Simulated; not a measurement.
# Bi_Al (−1) in a 54-atom cell of AlN (F-43m)

Wanted: the geometry of Bi_Al at charge −1 in AlN (F-43m), and the states that it brings. We take a cell of 54 host atoms with 1 Al taken out and 1 Bi put in.

Method: plane-wave PAW DFT, r2SCAN; relaxation and single points of a defect supercell at fixed charge in a uniform background.

## (1) Starting point

The cell holds 54 atoms: 26 Al, 27 N and 1 Bi. Its edges and angles: a = 9.269 Å, b = 9.269 Å, c = 9.269 Å, α = 60.0°, β = 60.0°, γ = 60.0°. It derives from AlN (space group F-43m). Nearest the centre at fractional (0.333, 0.667, 0.667): Bi35 at 0.00 Å, N34 at 1.89 Å, N30 at 1.89 Å, N18 at 1.89 Å, N36 at 1.89 Å, Al23 at 3.09 Å, Al31 at 3.09 Å, Al5 at 3.09 Å. The cell carries charge −1.

Coordinates:

```xyz
54
Lattice="0.0000 6.5542 6.5542 6.5542 0.0000 6.5542 6.5542 6.5542 0.0000" Properties=species:S:1:pos:R:3 pbc="T T T"
Al    0.0000    0.0000    0.0000
N     1.0924    1.0924    1.0924
Al    2.1847    2.1847    0.0000
N     3.2771    3.2771    1.0924
Al    4.3695    4.3695    0.0000
N     5.4618    5.4618    1.0924
Al    2.1847    0.0000    2.1847
N     3.2771    1.0924    3.2771
Al    4.3695    2.1847    2.1847
N     5.4618    3.2771    3.2771
Al    6.5542    4.3695    2.1847
N     7.6466    5.4618    3.2771
Al    4.3695    0.0000    4.3695
N     5.4618    1.0924    5.4618
Al    6.5542    2.1847    4.3695
N     7.6466    3.2771    5.4618
Al    8.7389    4.3695    4.3695
N     9.8313    5.4618    5.4618
Al    0.0000    2.1847    2.1847
N     1.0924    3.2771    3.2771
Al    2.1847    4.3695    2.1847
N     3.2771    5.4618    3.2771
Al    4.3695    6.5542    2.1847
N     5.4618    7.6466    3.2771
Al    2.1847    2.1847    4.3695
N     3.2771    3.2771    5.4618
Al    4.3695    4.3695    4.3695
N     5.4618    5.4618    5.4618
Al    6.5542    6.5542    4.3695
N     7.6466    7.6466    5.4618
Al    4.3695    2.1847    6.5542
N     5.4618    3.2771    7.6466
Al    6.5542    4.3695    6.5542
N     7.6466    5.4618    7.6466
Bi    8.7389    6.5542    6.5542
N     9.8313    7.6466    7.6466
Al    0.0000    4.3695    4.3695
N     1.0924    5.4618    5.4618
Al    2.1847    6.5542    4.3695
N     3.2771    7.6466    5.4618
Al    4.3695    8.7389    4.3695
N     5.4618    9.8313    5.4618
Al    2.1847    4.3695    6.5542
N     3.2771    5.4618    7.6466
Al    4.3695    6.5542    6.5542
N     5.4618    7.6466    7.6466
Al    6.5542    8.7389    6.5542
N     7.6466    9.8313    7.6466
Al    4.3695    4.3695    8.7389
N     5.4618    5.4618    9.8313
Al    6.5542    6.5542    8.7389
N     7.6466    7.6466    9.8313
Al    8.7389    8.7389    8.7389
N     9.8313    9.8313    9.8313
```

The host's dielectric constants go in as inputs: 4.64 for the electrons alone, 8.51 with the ions, computed on the host (DFPT, PBEsol, on the r2SCAN cell), and a cell off the functional's own equilibrium shifts the ionic part.

The cell's shortest repeat is 9.3 Å.

The run is spin-polarised, with the moment locked to 1 μB.

## (2) Geometry, r2SCAN

Random displacements of about 0.05 Å break the site symmetry at the start, so that the relaxation can reach a distorted minimum if there is one. Forces are taken at one point at (¼, ¼, ¼). The cell holds 1 electron more than the neutral one, with a uniform background that keeps it neutral on the whole. The electron count is odd, so at least one spin is unpaired; this run locks the moment at 1 μB.

The input, qm1_M1.relax/input.yaml:

```yaml
crystal:
  lattice:
    - [0.0, 6.55418986, 6.55418986]
    - [6.55418986, 0.0, 6.55418986]
    - [6.55418986, 6.55418986, 0.0]
  atoms:
    - { symbol: Al, position: [0.0, 0.0, 0.0] }
    - { symbol: "N", position: [0.08333333, 0.08333333, 0.08333333] }
    - { symbol: Al, position: [0.0, 0.0, 0.33333333] }
    - { symbol: "N", position: [0.08333333, 0.08333333, 0.41666667] }
    - { symbol: Al, position: [0.0, 0.0, 0.66666667] }
    - { symbol: "N", position: [0.08333333, 0.08333333, 0.75] }
    - { symbol: Al, position: [0.0, 0.33333333, 0.0] }
    - { symbol: "N", position: [0.08333333, 0.41666667, 0.08333333] }
    - { symbol: Al, position: [0.0, 0.33333333, 0.33333333] }
    - { symbol: "N", position: [0.08333333, 0.41666667, 0.41666667] }
    - { symbol: Al, position: [0.0, 0.33333333, 0.66666667] }
    - { symbol: "N", position: [0.08333333, 0.41666667, 0.75] }
    - { symbol: Al, position: [0.0, 0.66666667, 0.0] }
    - { symbol: "N", position: [0.08333333, 0.75, 0.08333333] }
    - { symbol: Al, position: [0.0, 0.66666667, 0.33333333] }
    - { symbol: "N", position: [0.08333333, 0.75, 0.41666667] }
    - { symbol: Al, position: [0.0, 0.66666667, 0.66666667] }
    - { symbol: "N", position: [0.08333333, 0.75, 0.75] }
    - { symbol: Al, position: [0.33333333, 0.0, 0.0] }
    - { symbol: "N", position: [0.41666667, 0.08333333, 0.08333333] }
    - { symbol: Al, position: [0.33333333, 0.0, 0.33333333] }
    - { symbol: "N", position: [0.41666667, 0.08333333, 0.41666667] }
    - { symbol: Al, position: [0.33333333, 0.0, 0.66666667] }
    - { symbol: "N", position: [0.41666667, 0.08333333, 0.75] }
    - { symbol: Al, position: [0.33333333, 0.33333333, 0.0] }
    - { symbol: "N", position: [0.41666667, 0.41666667, 0.08333333] }
    - { symbol: Al, position: [0.33333333, 0.33333333, 0.33333333] }
    - { symbol: "N", position: [0.41666667, 0.41666667, 0.41666667] }
    - { symbol: Al, position: [0.33333333, 0.33333333, 0.66666667] }
    - { symbol: "N", position: [0.41666667, 0.41666667, 0.75] }
    - { symbol: Al, position: [0.33333333, 0.66666667, 0.0] }
    - { symbol: "N", position: [0.41666667, 0.75, 0.08333333] }
    - { symbol: Al, position: [0.33333333, 0.66666667, 0.33333333] }
    - { symbol: "N", position: [0.41666667, 0.75, 0.41666667] }
    - { symbol: Bi, position: [0.33333333, 0.66666667, 0.66666667] }
    - { symbol: "N", position: [0.41666667, 0.75, 0.75] }
    - { symbol: Al, position: [0.66666667, 0.0, 0.0] }
    - { symbol: "N", position: [0.75, 0.08333333, 0.08333333] }
    - { symbol: Al, position: [0.66666667, 0.0, 0.33333333] }
    - { symbol: "N", position: [0.75, 0.08333333, 0.41666667] }
    - { symbol: Al, position: [0.66666667, 0.0, 0.66666667] }
    - { symbol: "N", position: [0.75, 0.08333333, 0.75] }
    - { symbol: Al, position: [0.66666667, 0.33333333, 0.0] }
    - { symbol: "N", position: [0.75, 0.41666667, 0.08333333] }
    - { symbol: Al, position: [0.66666667, 0.33333333, 0.33333333] }
    - { symbol: "N", position: [0.75, 0.41666667, 0.41666667] }
    - { symbol: Al, position: [0.66666667, 0.33333333, 0.66666667] }
    - { symbol: "N", position: [0.75, 0.41666667, 0.75] }
    - { symbol: Al, position: [0.66666667, 0.66666667, 0.0] }
    - { symbol: "N", position: [0.75, 0.75, 0.08333333] }
    - { symbol: Al, position: [0.66666667, 0.66666667, 0.33333333] }
    - { symbol: "N", position: [0.75, 0.75, 0.41666667] }
    - { symbol: Al, position: [0.66666667, 0.66666667, 0.66666667] }
    - { symbol: "N", position: [0.75, 0.75, 0.75] }
  host:
    repeats: [3, 3, 3]
    atoms:
      - { symbol: Al, position: [0.0, 0.0, 0.0] }
      - { symbol: "N", position: [0.25, 0.25, 0.25] }
total_charge: -1
basis:
  ecutwfc: 500
  xc_grid: 2
hamiltonian:
  xc: r2scan
  pseudopotentials: { kind: paw, paw: { folder: soft_1 } }
kpoints:
  mp_grid: { grid: [1, 1, 1], shift: [0.25, 0.25, 0.25] }
magnetization:
  spin_polarized: true
  initial_magnetization: 1
  spin_locking: { lock_magnetization: hard }
scf:
  occupations: { method: fixed }
  max_iter: 60
output:
  forces: true
  charged_corrections:
    epsilon: 4.64
    static_epsilon: 8.51
    defect_position: [0.333333, 0.666667, 0.666667]
relax:
  f_tol: 0.02
  max_steps: 80
  random_displacement: { amplitude: 0.05, seed: 8691 }
checkpoint:
  write: "../qm1_M1.relax.run"
  compress: false
  write_wavefunctions: true
  write_every: 100000
```

Launch:

```console
$ dft run input.yaml --threads 4 --pin off --max-ram 7536MiB --backend cpu --events-out ev --progress --plain --runs-dir out
```

Numbers of over 12 decimals in the logs are rounded to 6 here.

What it wrote:

```text
[... repeated set-up lines and file paths are left out, and long positions are rounded to six places ...]
Warning: This run holds its total moment fixed (magnetization.spin_locking.lock_magnetization: hard) and mixes its density by anderson or broyden (scf.mixing.algorithm, typed or taken by auto). [...]
Engine: dft, aarch64-unknown-linux-gnu
Pseudopotentials: kind: paw
Pseudopotential: Al, paw, valence charge 3, recommended cutoff 500 eV (meta_gga), soft_1/Al.paw
Pseudopotential: N, paw, valence charge 5, recommended cutoff 500 eV (meta_gga), soft_1/N.paw
Pseudopotential: Bi, paw, valence charge 15, recommended cutoff 500 eV (meta_gga), soft_1/Bi.paw
Functional definition: r2SCAN
  parameter k0 = 0.174
  parameter k1 = 0.065
  parameter a1 = 4.9479
  exchange = r2scan_x(k0 = k0, k1 = k1, a1 = a1)
  correlation = r2scan_c
Crystal: 54 atoms, lattice volume = 563.102 Å³
Basis set: ecut = 500 eV, 14331 PW (Γ), exchange–correlation on 144×144×144 points (8 copies of the dense FFT grid, shifted against one another)
Bands: 169, of which v1, the nominal top of the filled ones, is band 115 counted from 1 (114 counted from 0)
Symmetry: 1 space group operations
k-points: 1
Non-local potential: Al, projectors of the file, l = 0: 2, l = 1: 2, l = 2: 1
Non-local potential: N, projectors of the file, l = 0: 2, l = 1: 2, l = 2: 1
Non-local potential: Bi, projectors of the file, l = 0: 2, l = 1: 2, l = 2: 2, l = 3: 1
PAW form: soft (Blöchl's): semilocal exchange-correlation on the pseudo side does not see the compensation charge
PAW frozen core: Al, regenerated for the run's functional (the file was generated under x = pbe(κ = 0.804, μ = 0.219515), c = pbe(β = 0.066725))
PAW frozen core: N, regenerated for the run's functional (the file was generated under x = pbe(κ = 0.804, μ = 0.219515), c = pbe(β = 0.066725))
PAW frozen core: Bi, regenerated for the run's functional (the file was generated under x = pbe(κ = 0.804, μ = 0.219515), c = pbe(β = 0.066725))
PAW one-centre angular grid: Al, 302 points (default); XC on 160 Gauss nodes
PAW one-centre angular grid: N, 302 points (default); XC on 160 Gauss nodes
PAW one-centre angular grid: Bi, 590 points (default); XC on 160 Gauss nodes
Initial density: superposition of atomic densities (chi_scale 0.1, normalization cell, long waves kept (reshape's long-wave potential 0.03 eV rms))
Starting moments: Σ|m| = 1 μB on 54 of 54 sites
Initial wavefunctions: pseudopotential atomic-orbital guess
Functional: x = r2scan, c = r2scan; τ floored in thin density (d = 2e-4 eV/Å³)
SCF iter   1: F=—  HF=-36938.832223 eV  |F-HF|=—  |Δ(HF+E_count)|=         —  Δρ=6.71e-2 (↑6.57e-2 ↓6.71e-2)  dr2=1.24e2  dr2_τ=3.70e0  dr2_m=1.08e-2  M=1.000 μB ∫|m|=1.001 μB  β_m=1.20  ethr=3.10e-3  ⟨swp⟩=5.0  Hψ=1166  notcnv=0  defer=104
preconditioner: auto → Resta (q_TF=auto, 2.348 Å⁻¹)  ε∞=3.3  [insulator: Δε(μ)=0.039 eV  Ē_g=15.272 eV  n_scr=136 (ndim 8)  ℏωp=23.2 eV  f_vac=0.000  ε∞_Penn≈3.3]
spin=Collinear: Resta preconditioning applied to the charge; magnetization (m = ρ↑ − ρ↓) channel mixes plain (no charge-response kernel on spin).
SCF iter   2: F=—  HF=-36914.933079 eV  |F-HF|=—  |Δ(HF+E_count)|=    2.39e1  Δρ=3.48e-2 (↑3.46e-2 ↓3.48e-2)  dr2=3.36e1  dr2_τ=2.68e-1  dr2_m=1.99e-3  M=1.000 μB ∫|m|=1.111 μB  β_m=1.20  ethr=3.10e-3  ⟨swp⟩=3.0  Hψ=594  notcnv=0  defer=104  κ⁻¹=1.0e0(r=1)
SCF iter   3: F=—  HF=-36910.876140 eV  |F-HF|=—  |Δ(HF+E_count)|=    4.06e0  Δρ=1.74e-2 (↑1.74e-2 ↓1.74e-2)  dr2=4.11e0  dr2_τ=4.42e-2  dr2_m=5.70e-4  M=1.000 μB ∫|m|=1.238 μB  β_m=1.20  ethr=3.10e-3  ⟨swp⟩=3.0  Hψ=592  notcnv=0  defer=104  κ⁻¹=6.0e-2(r=2)
SCF iter   4: F=—  HF=-36911.286387 eV  |F-HF|=—  |Δ(HF+E_count)|=   4.10e-1  Δρ=1.16e-2 (↑1.16e-2 ↓1.16e-2)  dr2=1.49e0  dr2_τ=2.20e-2  dr2_m=1.41e-4  M=1.000 μB ∫|m|=1.234 μB  β_m=1.20  ethr=1.80e-3  ⟨swp⟩=2.0  Hψ=303  notcnv=0  defer=104  κ⁻¹=5.8e-3(r=3)
SCF iter   5: F=—  HF=-36911.454828 eV  |F-HF|=—  |Δ(HF+E_count)|=   1.68e-1  Δρ=1.40e-3 (↑1.40e-3 ↓1.39e-3)  dr2=3.08e-2  dr2_τ=9.66e-4  dr2_m=1.58e-4  M=1.000 μB ∫|m|=1.235 μB  β_m=1.20  ethr=6.49e-4  ⟨swp⟩=2.5  Hψ=366  notcnv=0  defer=104  κ⁻¹=1.2e-4(r=4)
SCF iter   6: F=—  HF=-36911.461935 eV  |F-HF|=—  |Δ(HF+E_count)|=   7.11e-3  Δρ=8.01e-4 (↑7.88e-4 ↓8.01e-4)  dr2=9.62e-3  dr2_τ=1.87e-4  dr2_m=5.94e-5  M=1.000 μB ∫|m|=1.243 μB  β_m=1.20  ethr=1.34e-5  ⟨swp⟩=2.5  Hψ=415  notcnv=0  defer=105  κ⁻¹=4.3e-5(r=5)
SCF iter   7: F=—  HF=-36911.464203 eV  |F-HF|=—  |Δ(HF+E_count)|=   2.27e-3  Δρ=3.61e-4 (↑3.61e-4 ↓3.49e-4)  dr2=1.78e-3  dr2_τ=2.14e-5  dr2_m=1.20e-5  M=1.000 μB ∫|m|=1.240 μB  β_m=1.20  ethr=4.20e-6  ⟨swp⟩=2.5  Hψ=537  notcnv=0  defer=105  κ⁻¹=2.4e-5(r=6)
SCF iter   8: F=—  HF=-36911.465210 eV  |F-HF|=—  |Δ(HF+E_count)|=   1.01e-3  Δρ=1.33e-4 (↑1.32e-4 ↓1.33e-4)  dr2=3.88e-4  dr2_τ=4.01e-6  dr2_m=2.06e-6  M=1.000 μB ∫|m|=1.233 μB  β_m=1.20  ethr=7.79e-7  ⟨swp⟩=2.0  Hψ=414  notcnv=0  defer=105  κ⁻¹=2.5e-6(r=7)
SCF iter   9: F=—  HF=-36911.465335 eV  |F-HF|=—  |Δ(HF+E_count)|=   1.25e-4  Δρ=5.48e-5 (↑5.47e-5 ↓5.48e-5)  dr2=6.68e-5  dr2_τ=1.43e-6  dr2_m=7.92e-7  M=1.000 μB ∫|m|=1.231 μB  β_m=1.20  ethr=1.70e-7  ⟨swp⟩=2.0  Hψ=441  notcnv=0  defer=105  κ⁻¹=6.0e-7(r=8)
[...]
relax step  26: F+E_penalty+E_count = -36918.84027063 eV  Δ(F+E_penalty+E_count) = -1.709e-3 eV  max|allowed force component| = 6.170e-2 eV/Å  Δτ_max = 0.0190 Å  (8 SCF iters, dr2 threshold 6.43e-7 eV, accepted)
[...]
relax step  27: F+E_penalty+E_count = -36918.84146243 eV  Δ(F+E_penalty+E_count) = -1.192e-3 eV  max|allowed force component| = 1.062e-2 eV/Å  Δτ_max = 0.0044 Å  (8 SCF iters, accepted)
NSCF: frozen V_eff on 1 k-points
the band table was solved once a step of the walk had ended and its energy, with any forces and stress, was formed, with the checks that follow a solve (1887 applications of the Hamiltonian). They found nothing against the state; [...]
iter 1 solved again at ethr=3.57e-12 eV; its pass at ethr=3.10e-3 eV (dr2=8.18e-9 eV) is discarded
SCF iter   1: F=—  HF=-36918.841462 eV  |F-HF|=—  |Δ(HF+E_count)|=         —  Δρ=8.76e-7 (↑8.76e-7 ↓8.71e-7)  dr2=8.16e-9  dr2_τ=1.21e-10  dr2_m=2.77e-11  M=1.000 μB ∫|m|=1.153 μB  β_m=1.20  ethr=3.57e-12  ⟨swp⟩=1.0  Hψ=944  notcnv=0
SCF iter   2: F=-36918.841462 eV  HF=-36918.841462 eV  |F-HF|=3.88e-9  |Δ(HF+E_count)|=   3.09e-9  Δρ=6.51e-7 (↑6.49e-7 ↓6.51e-7)  dr2=4.66e-9  dr2_τ=6.38e-11  dr2_m=1.59e-12  M=1.000 μB ∫|m|=1.153 μB  ethr=3.56e-12  ⟨swp⟩=2.0  Hψ=573  notcnv=0
SCF 28 converged in 2 iterations: F = -36918.841462 eV  dr2 = 4.66e-9
NSCF: frozen V_eff on 1 k-points
the band table was solved once a step of the walk had ended and its energy, with any forces and stress, was formed, with the checks that follow a solve (1296 applications of the Hamiltonian). They found nothing against the state; [...]
SCF converged after 2 iterations
Stability not checked: this state was not tested for a lower state beside it, because the mixer in use, unlike msr1, does not test its closes by its own steps (another_mixer; see scf.mixing.algorithm and scf.lower_state_search)
Magnetization: 1.0000 μB (115.0000 up, 114.0000 down)
Absolute magnetization: 1.1595 μB (∫|ρ↑−ρ↓|, with the PAW one-centre terms)
Spin contamination: 0.0075 ħ² per cell (⟨S²⟩ above its minimum at these occupations)
Per-site moments (μB) at R_I (Å): [(0.000305002, 0.780599), (0.00146864, 0.779260), (0.00108093, 0.772966), [... 51 left out ...]
Free energy (F): -36918.841462 eV
Harris-Foulkes:  -36918.841462 eV  (|F-HF|=3.88e-9)
Internal energy: -36918.841462 eV  (E = F + TS)
E sigma→0 (E₀):  -36918.841462 eV
Fermi energy:    10.783089 (↑ 10.783089, ↓ 9.761695) eV
--- Per-component energies (eV) ---
  E_band       = 299.166227
  E_kinetic    = 4538.992003
  E_local      = -7164.591349  (includes V_loc(G=0)·N_el)
  E_nonlocal   = 1584.879308
  E_hartree    = 2723.591214
  E_xc         = -2724.035018
  E_vxc        = -3318.034799  (∫ρ·V_xc dr)
  E_paw        = -26551.486562  (= ΣΔE_a)
  E_vpaw       = -967.901905  (= ΣTr[D̂ρ^β])
  E_aug_tail   = -0.000027  (compensation charges beyond the density's cutoff)
  E_vtau       = 178.640364  (kinetic-family band-sum trace: ∫τ·v_τ [+ j·A + Jᵃ·Aᵃ] dr)
  E_ewald      = -9324.705333
  E_core_change = -1.485699  (= ΣΔE_core)
  E_smearing   = -0.000000  (= −TS)
  E_closure    = 0.000000  (closes the sum)
  E_deformation_potential = -17.669335  (in the stress; not in F)
  Σ components = -36918.841462   (vs F -36918.841462, Δ=0.00e0)
--- Forces (eV/Å), atoms counted from 1 ---
  atom   1  Al    -0.00133315     0.00095733     0.00079627
  atom   2  N      0.00182029    -0.00070709     0.00210708
  [... 2 atoms left out ...]
  atom   5  Al     0.00644025    -0.00715954    -0.00092352
  [... 7 atoms left out ...]
  atom  13  Al    -0.00057404    -0.00833437    -0.00009575
  [... 4 atoms left out ...]
  atom  18  N     -0.00246653     0.00491879    -0.00980451
  [... 4 atoms left out ...]
  atom  23  Al     0.00934603    -0.00050716     0.00612194
  [... 6 atoms left out ...]
  atom  30  N      0.00550278     0.00004333    -0.00676676
  atom  31  Al     0.00814497     0.00751671     0.00016458
  [... 2 atoms left out ...]
  atom  34  N     -0.00329649    -0.00001854     0.01005528
  atom  35  Bi     0.00146226     0.00273890    -0.00853563
  atom  36  N     -0.00693129    -0.00422693    -0.00483528
  [... 16 atoms left out ...]
  atom  53  Al    -0.00031262     0.00697816     0.00468554
  [... 1 atom left out ...]
  max |Σ_I F_I| component: 1.33e-2 eV/Å
--- Charged-cell corrections in eV (Makov–Payne, q = -1.000 e, ε = 8.510) ---
  F (periodic)     = -36918.841462  (uncorrected; the corrections below are reported, never added to it)
  E_corr1          = +0.295917  (monopole, q²α_M/2εL)
  F Makov-Payne    = -36918.545546  (F + E_corr1; no measured alignment; for a localised charge, not one spread in a band: unchecked)
  no potential alignment in this run, which stands beside a crystal: run the host's input off dft write-host-input, and read the two finished runs by dft place-levels (neither reads a slab, a wire or a sheet, whose cell leaves a vacuum)
--- Band table (eV) ---
  k-point 0 ↑: bands = ["-13.8745", "-13.8740", "-13.7308", "-13.7066", [... 161 left out ...] "18.8840", "18.8849", "18.9852", "19.2185"]
  k-point 0 ↓: bands = ["-13.8550", "-13.8545", "-13.6578", "-13.6525", [... 161 left out ...] "18.9490", "18.9499", "19.0575", "19.2636"]
--- Relaxed structure (27 steps of the walk, 21 accepted, 0 SCFs on fresh bases) ---
  F+E_penalty+E_count = -36918.84146243 eV   max|allowed force component| = 1.062e-2 eV/Å
  atoms:
    - { symbol: Al, position: [-0.001097, -0.000322, 0.000110] }
    - { symbol: N, position: [0.082335, 0.083453, 0.083887] }
    [... 2 atoms left out ...]
    - { symbol: Al, position: [-0.008498, 0.005865, 0.669147] }
    [... 7 atoms left out ...]
    - { symbol: Al, position: [-0.008541, 0.668700, 0.006375] }
    [... 4 atoms left out ...]
    - { symbol: N, position: [0.029805, 0.770309, 0.770718] }
    [... 4 atoms left out ...]
    - { symbol: Al, position: [0.332995, 0.002244, 0.668110] }
    [... 6 atoms left out ...]
    - { symbol: N, position: [0.435565, 0.364536, 0.770717] }
    - { symbol: Al, position: [0.332984, 0.667677, 0.002687] }
    [... 2 atoms left out ...]
    - { symbol: N, position: [0.435459, 0.770212, 0.365070] }
    - { symbol: Bi, position: [0.322363, 0.657104, 0.657504] }
    - { symbol: N, position: [0.428937, 0.763667, 0.764107] }
    [... 16 atoms left out ...]
    - { symbol: Al, position: [0.667537, 0.667698, 0.668119] }
    [... 1 atom left out ...]
```

The job ended after 9.1 min (4 threads of Arm Neoverse V1, shared host; peak memory 1.9 GiB).

Relaxation path (22 of 27):

| step | energy less that of the first step (eV) | largest force component (eV/Å) |
| --- | --- | --- |
| 1 | 0.0000 | 7.1804 |
| 2 | -5.2647 | 3.0777 |
| 3 | -6.9860 | 1.5871 |
| 5 | -7.2896 | 0.1906 |
| 6 | -7.2989 | 0.0839 |
| 7 | -7.3018 | 0.0389 |
| 8 | -7.3023 | 0.0793 |
| 10 | -7.2944 | 0.1675 |
| 11 | -7.3033 | 0.0448 |
| 12 | -7.3033 | 0.0251 |
| 13 | -7.3026 | 0.0874 |
| 15 | -7.3019 | 0.0828 |
| 16 | -7.3038 | 0.0329 |
| 17 | -7.3037 | 0.0553 |
| 18 | -7.3041 | 0.0227 |
| 20 | -7.3066 | 0.1290 |
| 21 | -7.3107 | 0.1114 |
| 22 | -7.3470 | 0.2217 |
| 23 | -7.1814 | 1.2157 |
| 25 | -7.3732 | 0.1015 |
| 26 | -7.3749 | 0.0617 |
| 27 | -7.3761 | 0.0106 |

Relaxation steps 10, 11, 13, 15, 17, 23 were tried and not accepted.

The atoms that moved most (Å, from the sites as typed, ahead of the random displacement, the mean shift of all atoms taken out):

| atom | dx | dy | dz | length |
| --- | --- | --- | --- | --- |
| N18 | 0.267 | -0.208 | -0.208 | 0.397 |
| N30 | -0.208 | 0.266 | -0.208 | 0.397 |
| N34 | -0.208 | -0.208 | 0.265 | 0.396 |
| N36 | 0.180 | 0.180 | 0.180 | 0.311 |
| Bi35 | -0.125 | -0.125 | -0.125 | 0.217 |
| Al13 | 0.053 | -0.008 | -0.033 | 0.063 |
| Al25 | -0.007 | 0.053 | -0.033 | 0.063 |
| Al5 | 0.052 | -0.033 | -0.008 | 0.062 |

The largest force component ends at 0.0106 eV/Å, within the tolerance of 0.02 eV/Å. The energy fell by 7.38 eV, counted from the randomly displaced start.

Neighbours of Bi35 at the end:

| atom | distance (Å) |
| --- | --- |
| N34 | 2.227 |
| N18 | 2.228 |
| N30 | 2.228 |
| N36 | 2.420 |
| Al17 | 2.924 |
| Al29 | 2.925 |
| Al33 | 2.926 |
| Al21 | 3.157 |
| Al51 | 3.158 |
| Al5 | 3.158 |
| Al47 | 3.158 |
| Al25 | 3.158 |
| Al13 | 3.158 |

[end of part 1 of 2]

[Logs are printed without paths, hosts, clocks, repeated set-up lines and the standing remarks that a program may print on its own settings, such as how far it seeks lower states.]

[Hosts, paths, dates, database ids (printed as entryN), source tags and the programs' standing remarks are cut or masked in the printed files.]

[A defect's name tells the site on which it was built; relaxed atoms can leave that site.]

[For some hosts the program warned that the k-mesh of the response run may be too coarse for force constants and the static dielectric constant; such warnings are not shown here.]
